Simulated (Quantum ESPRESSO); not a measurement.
## Collinear magnetic orders of CoTe2 (Mattagamite) with Quantum ESPRESSO

Aim: find out which collinear order of CoTe2 (Mattagamite) costs least.

Main program and level: Quantum ESPRESSO 7.5; LDA with U = 3.5 eV on Co d (ortho-atomic projectors); plane waves with GBRV 1.5 LDA potentials, no spin-orbit coupling.

The database entry behind the starting cell is an old determination (1938), so it need not match the best structure at ambient conditions.

**1. The starting structure**

The structure is orthorhombic, space group Pnnm (No. 58). The conventional cell has a = 5.301 Å, b = 6.298 Å, c = 3.882 Å, α = 90.00°, β = 90.00°, γ = 90.00°. Co has 6 Te at 2.55 to 2.60 Å nearest. Nearest to Te lie 3 Co at 2.55 to 2.60 Å and 1 Te at 2.92 Å. Farther neighbours and most contacts between anions are not listed.

The cell comes from the Crystallography Open Database.

**2. Run 1, typed as ferro ++**

The signs are those of the starting moments on the seeded atoms, the atoms that are given a moment.

The input, pw.in:

```
&CONTROL
  calculation = 'scf'
  prefix = 'pwscf'
  outdir = './tmp'
  pseudo_dir = './pseudo'
  disk_io = 'nowf'
/
&SYSTEM
  ibrav = 0
  nat = 6
  ntyp = 2
  ecutwfc = 40
  ecutrho = 280
  nbnd = 42
  occupations = 'smearing'
  smearing = 'fd'
  degauss = 0.00367493
  nspin = 2
  starting_magnetization(1) = 0.1765
  starting_magnetization(2) = 0
/
&ELECTRONS
  conv_thr = 1.2d-08
  electron_maxstep = 150
  mixing_beta = 0.3
/
ATOMIC_SPECIES
Co     58.9332 co_lda_v1.2.uspp.F.UPF
Te    127.6000 te_lda_v1.uspp.F.UPF
CELL_PARAMETERS angstrom
   5.3010000000    0.0000000000    0.0000000000
   0.0000000000    6.2980000000    0.0000000000
   0.0000000000    0.0000000000    3.8820000000
ATOMIC_POSITIONS crystal
Co      0.0000000000    0.0000000000    0.0000000000
Co      0.5000000000    0.5000000000    0.5000000000
Te      0.2200000000    0.3600000000    0.0000000000
Te      0.2800000000    0.8600000000    0.5000000000
Te      0.7800000000    0.6400000000    0.0000000000
Te      0.7200000000    0.1400000000    0.5000000000
K_POINTS automatic
6 6 6 0 0 0
HUBBARD {ortho-atomic}
U Co-3d 3.5000
```

Run with:

```bash
OMP_NUM_THREADS=1 mpirun -n 4 pw.x -nk 4 -in pw.in > pw.out
```

The log of the run:

```text
Program PWSCF v.7.5 starts

     Message from routine setup:
     using ibrav=0 with symmetry is DISCOURAGED, use correct ibrav instead

     K-points division:     npool     =       4
     Subspace diagonalization in iterative solution of the eigenvalue problem:

     G-vector sticks info
     --------------------
     sticks:   dense  smooth     PW     G-vecs:    dense   smooth      PW
     Sum        2655    1519    453                69181    29823    4873

     Using Slab Decomposition

     bravais-lattice index     =            0
     lattice parameter (alat)  =      10.0174  a.u.
     unit-cell volume          =     874.6063 (a.u.)^3
     number of atoms/cell      =            6
     number of atomic types    =            2
     number of electrons       =        58.00
     number of Kohn-Sham states=           42
     kinetic-energy cutoff     =      40.0000  Ry
     charge density cutoff     =     280.0000  Ry
     scf convergence threshold =      1.2E-08
     mixing beta               =       0.3000
     number of iterations used =            8  plain     mixing
     Exchange-correlation= SLA  PZ   NOGX NOGC
                           (   1   1   0   0   0   0   0)
     Hubbard projectors: ortho-atomic
     Hubbard parameters of DFT+U (Dudarev formulation) in eV:
     U(Co-3d) =  3.5000

     Internal variables: lda_plus_u =T, lda_plus_u_kind = 0

     Internal variables: orbital_resolved =F, hub_pot_fix =F, apply_U = F

     celldm(1)=  10.017438  celldm(2)=   0.000000  celldm(3)=   0.000000
     celldm(4)=   0.000000  celldm(5)=   0.000000  celldm(6)=   0.000000

     crystal axes: (cart. coord. in units of alat)
               a(1) = (   1.000000   0.000000   0.000000 )
               a(2) = (   0.000000   1.188078   0.000000 )
               a(3) = (   0.000000   0.000000   0.732315 )

     reciprocal axes: (cart. coord. in units 2 pi/alat)
               b(1) = (  1.000000  0.000000  0.000000 )
               b(2) = (  0.000000  0.841696  0.000000 )
               b(3) = (  0.000000  0.000000  1.365533 )

     PseudoPot. # 1 for Co read from file:
     co_lda_v1.2.uspp.F.UPF
     Pseudo is Ultrasoft + core correction, Zval = 17.0
     Generated by new atomic code, or converted to UPF format
     Using radial grid of  863 points,  6 beta functions with:
                l(1) =   0
                l(2) =   0
                l(3) =   1
                l(4) =   1
                l(5) =   2
                l(6) =   2
     Q(r) pseudized with  8 coefficients,  rinner =    1.200   1.200   1.200
                                                       1.200   1.200

     PseudoPot. # 2 for Te read from file:
     te_lda_v1.uspp.F.UPF
     Pseudo is Ultrasoft + core correction, Zval =  6.0
     Generated by new atomic code, or converted to UPF format
     Using radial grid of  891 points,  5 beta functions with:
                l(1) =   0
                l(2) =   0
                l(3) =   1
                l(4) =   1
                l(5) =   2
     Q(r) pseudized with  6 coefficients,  rinner =    1.800   1.800   1.800
                                                       1.800   1.800

     atomic species   valence    mass     pseudopotential
     Co               17.00    58.93320     Co( 1.00)
     Te                6.00   127.60000     Te( 1.00)

     Starting magnetic structure
     atomic species   magnetization
     Co              0.176
     Te              0.000

      8 Sym. Ops., with inversion, found ( 4 have fractional translation)

   Cartesian axes

     site n.     atom                  positions (alat units)
         1        Co     tau(   1) = (   0.0000000   0.0000000   0.0000000  )
         2        Co     tau(   2) = (   0.5000000   0.5940389   0.3661573  )
         3        Te     tau(   3) = (   0.2200000   0.4277080   0.0000000  )
         4        Te     tau(   4) = (   0.2800000   1.0217468   0.3661573  )
         5        Te     tau(   5) = (   0.7800000   0.7603697   0.0000000  )
         6        Te     tau(   6) = (   0.7200000   0.1663309   0.3661573  )

     number of k points=    64  Fermi-Dirac smearing, width (Ry)=  0.0037
                       cart. coord. in units 2pi/alat
        k(    1) = (   0.0000000   0.0000000   0.0000000), wk =   0.0046296
        k(    2) = (   0.0000000   0.0000000   0.2275889), wk =   0.0092593
        k(    3) = (   0.0000000   0.0000000   0.4551777), wk =   0.0092593
        k(    4) = (   0.0000000   0.0000000  -0.6827666), wk =   0.0046296
        k(    5) = (   0.0000000   0.1402826   0.0000000), wk =   0.0092593
        [... 59 further k-points ...]

     Dense  grid:    69181 G-vectors     FFT dimensions: (  54,  64,  40)

     Smooth grid:    29823 G-vectors     FFT dimensions: (  48,  48,  30)

     Check: negative core charge=   -0.000006
     Generating pointlists ...
     new r_m :   0.1984 (alat units)  1.9875 (a.u.) for type    1
     new r_m :   0.1984 (alat units)  1.9875 (a.u.) for type    2

     Initial potential from superposition of free atoms

     starting charge      55.9993, renormalised to      58.0000

     STARTING HUBBARD OCCUPATIONS:

     =================== HUBBARD OCCUPATIONS ===================
     ------------------------ ATOM    1 ------------------------
     Tr[ns(  1)] (up, down, total) =   5.00000  2.00000  7.00000
     Atomic magnetic moment for atom   1 =   3.00000
     [... lines left out ...]
     ------------------------ ATOM    2 ------------------------
     Tr[ns(  2)] (up, down, total) =   5.00000  2.00000  7.00000
     Atomic magnetic moment for atom   2 =   3.00000
     [... lines left out ...]
     Number of occupied Hubbard levels =   14.0000

     Atomic wfc used for Hubbard projectors are orthogonalized

     Starting wfcs are   42 randomized atomic wfcs

     Self-consistent Calculation

     iteration #  1     ecut=    40.00 Ry     beta= 0.30
     Davidson diagonalization with overlap
     ethr =  1.00E-02,  avg # of iterations =  5.2

     =================== HUBBARD OCCUPATIONS ===================
     ------------------------ ATOM    1 ------------------------
     Tr[ns(  1)] (up, down, total) =   4.39695  0.65955  5.05650
     Atomic magnetic moment for atom   1 =   3.73739
     [... lines left out ...]
     ------------------------ ATOM    2 ------------------------
     Tr[ns(  2)] (up, down, total) =   4.39695  0.65955  5.05650
     Atomic magnetic moment for atom   2 =   3.73739
     [... lines left out ...]
     Number of occupied Hubbard levels =   10.1130

     total energy              =    -697.28964439 Ry
     estimated scf accuracy    <      14.59498729 Ry

     total magnetization       =     7.83 Bohr mag/cell
     absolute magnetization    =     7.88 Bohr mag/cell

     iteration #  2     ecut=    40.00 Ry     beta= 0.30
     Davidson diagonalization with overlap
     ethr =  1.00E-02,  avg # of iterations =  3.0

     total energy              =    -701.22681650 Ry
     estimated scf accuracy    <      23.31018013 Ry

     total magnetization       =     0.38 Bohr mag/cell
     absolute magnetization    =     0.44 Bohr mag/cell

     iteration #  3     ecut=    40.00 Ry     beta= 0.30
     Davidson diagonalization with overlap
     ethr =  1.00E-02,  avg # of iterations =  2.0

     total energy              =    -702.41675526 Ry
     estimated scf accuracy    <       1.98957650 Ry

     total magnetization       =     2.14 Bohr mag/cell
     absolute magnetization    =     2.98 Bohr mag/cell

     [... further iterations left out ...]

     iteration # 20     ecut=    40.00 Ry     beta= 0.30
     Davidson diagonalization with overlap
     ethr =  5.21E-10,  avg # of iterations =  1.7

     total energy              =    -702.60805342 Ry
     estimated scf accuracy    <       0.00000003 Ry

     total magnetization       =     2.00 Bohr mag/cell
     absolute magnetization    =     2.89 Bohr mag/cell

     iteration # 21     ecut=    40.00 Ry     beta= 0.30
     Davidson diagonalization with overlap
     ethr =  5.74E-11,  avg # of iterations =  2.1

     total energy              =    -702.60805344 Ry
     estimated scf accuracy    <       0.00000003 Ry

     total magnetization       =     2.00 Bohr mag/cell
     absolute magnetization    =     2.89 Bohr mag/cell

     iteration # 22     ecut=    40.00 Ry     beta= 0.30
     Davidson diagonalization with overlap
     ethr =  5.13E-11,  avg # of iterations =  2.1

     total energy              =    -702.60805346 Ry
     estimated scf accuracy    <       0.00000002 Ry

     total magnetization       =     2.00 Bohr mag/cell
     absolute magnetization    =     2.89 Bohr mag/cell

     iteration # 23     ecut=    40.00 Ry     beta= 0.30
     Davidson diagonalization with overlap
     ethr =  3.81E-11,  avg # of iterations =  1.3

     Magnetic moment per site  (integrated on atomic sphere of radius R)
     atom   1 (R=0.198)  charge= 15.8105  magn=  1.1873
     atom   2 (R=0.198)  charge= 15.8105  magn=  1.1873
     atom   3 (R=0.198)  charge=  2.7380  magn= -0.0434
     atom   4 (R=0.198)  charge=  2.7380  magn= -0.0434
     atom   5 (R=0.198)  charge=  2.7380  magn= -0.0434
     atom   6 (R=0.198)  charge=  2.7380  magn= -0.0434

     End of self-consistent calculation

     =================== HUBBARD OCCUPATIONS ===================
     ------------------------ ATOM    1 ------------------------
     Tr[ns(  1)] (up, down, total) =   4.57825  3.39320  7.97145
     Atomic magnetic moment for atom   1 =   1.18504
     [... lines left out ...]
     ------------------------ ATOM    2 ------------------------
     Tr[ns(  2)] (up, down, total) =   4.57825  3.39320  7.97145
     Atomic magnetic moment for atom   2 =   1.18504
     [... lines left out ...]
     Number of occupied Hubbard levels =   15.9429

     Number of k-points >= 100: set verbosity='high' to print the bands.

     the Fermi energy is    10.2018 ev

!    total energy              =    -702.60805346 Ry
     estimated scf accuracy    <          1.6E-09 Ry
     smearing contrib. (-TS)   =      -0.00139833 Ry
     internal energy E=F+TS    =    -702.60665513 Ry

     The total energy is F=E-TS. E is the sum of the following terms:
     one-electron contribution =    -538.91363511 Ry
     hartree contribution      =     296.61532692 Ry
     xc contribution           =    -122.64983519 Ry
     ewald contribution        =    -337.92943714 Ry
     Hubbard energy            =       0.27092539 Ry

     total magnetization       =     2.00 Bohr mag/cell
     absolute magnetization    =     2.89 Bohr mag/cell

     convergence has been achieved in  23 iterations

=------------------------------------------------------------------------------=
   JOB DONE.
=------------------------------------------------------------------------------=
```

It took 2.5 min on 4 MPI ranks of Arm Neoverse V2, shared host; peak memory 1 GiB; 10 min of CPU time.

Spin moment in the atom's sphere by atom:

```
atom  spin moment in the atom's sphere (μB)
 Co1                                   1.19
 Co2                                   1.19
 Te3                                  -0.04
 Te4                                  -0.04
 Te5                                  -0.04
 Te6                                  -0.04
```

Numbers from this step:

```
smearing term TS       : 0.01903 eV
magnetization          : 2.001 μB
absolute magnetization : 2.895 μB
final state            : ferromagnetic
```

Spin density in the ab plane at fractional z = 0.000, with atoms of Co and Te within 0.2 Å of it.

Values in e/Å³, 17 rows by 15 columns, each cell a mean:
```
1.6 0.4 0.1 0.0 0.0 0.0 0.0 0.0 0.0 0.0 0.0 0.0 0.0 0.1 1.4
0.2 0.0 0.0 0.0 0.0 0.0 0.0 0.0 0.0 0.0 0.0 0.0 0.0 0.1 0.3
0.0 0.0 0.0 0.0 0.0 0.0 0.0 0.0 0.0 0.0 0.0 0.0 0.0 0.0 0.0
0.0 0.0 0.0 0.0 0.0 0.0 0.0 0.0 0.0 0.0 0.0 0.0 0.0 0.0 0.0
0.0 0.0 0.0 0.0 0.0 0.0 0.0 0.0 0.0 0.0 0.0 0.0 0.0 0.0 0.0
0.0 0.0 0.0 0.0 0.0 0.0 0.0 0.0 0.0 0.0 0.0 0.0 0.0 0.0 0.0
0.0 0.0 0.0 0.0 0.0 0.0 0.0 0.0 0.0 0.0 0.0 0.0 0.0 0.0 0.0
0.0 0.0 0.0 0.0 0.0 0.0 0.0 0.0 0.0 0.0 0.0 0.0 0.0 0.0 0.0
0.0 0.0 0.0 0.0 0.0 0.0 0.0 0.0 0.0 0.0 0.0 0.0 0.0 0.0 0.0
0.0 0.0 0.0 0.0 0.0 0.0 0.0 0.0 0.0 0.0 0.0 0.0 0.0 0.0 0.0
0.0 0.0 0.0 0.0 0.0 0.0 0.0 0.0 0.0 0.0 0.0 0.0 0.0 0.0 0.0
0.0 0.0 0.0 0.0 0.0 0.0 0.0 0.0 0.0 0.0 0.0 0.0 0.0 0.0 0.0
0.0 0.0 0.0 0.0 0.0 0.0 0.0 0.0 0.0 0.0 0.0 0.0 0.0 0.0 0.0
0.0 0.0 0.0 0.0 0.0 0.0 0.0 0.0 0.0 0.0 0.0 0.0 0.0 0.0 0.0
0.1 0.1 0.0 0.0 0.0 0.0 0.0 0.0 0.0 0.0 0.0 0.0 0.0 0.0 0.0
1.0 0.5 0.0 0.0 0.0 0.0 0.0 0.0 0.0 0.0 0.0 0.0 0.0 0.1 0.2
3.4 0.6 0.0 0.0 0.0 0.0 0.0 0.0 0.0 0.0 0.0 0.0 0.0 0.1 1.6
```
Columns run along a (5.3 Å), rows up along b (6.3 Å). Atoms in or near the plane, at fractional coordinates: Co at (0.00, 0.00), Te at (0.22, 0.36), Te at (0.78, 0.64).

Valence density in the ab plane at fractional z = 0.000, with atoms of Co and Te within 0.2 Å of it. It is the smooth field of the valence electrons, not physical close to the nuclei.

Ten steps, logarithmic in the rise over the least value, from '0' (0 e/Å³) to '9' (39 e/Å³), each cell a mean:
```
862000000000147
431000000000123
110000000001111
000000000011111
000000000111111
100000000110011
100000001110011
111110000111111
111111100011111
111011100000000
110001100000000
111001100000000
111111000000000
111110000000000
221100000000012
742000000000136
973100000000159
```
Columns run along a (5.3 Å), rows up along b (6.3 Å). Atoms in or near the plane, at fractional coordinates: Co at (0.00, 0.00), Te at (0.22, 0.36), Te at (0.78, 0.64).

(Part 1 of 3 ends here.)

[Logs and program files are shortened in this print: banners, set-up blocks, solver, clock and traceback lines can be left out without a mark of their own.]

[Logs are printed without paths, hosts, clocks, repeated set-up lines and the standing remarks that a program may print on its own settings, such as how far it seeks lower states.]

[Hosts, paths, dates, database ids (printed as entryN), source tags and the programs' standing remarks are cut or masked in the printed files.]

[Where a cell is said to come from a database of computed structures, the database is the Materials Project.]
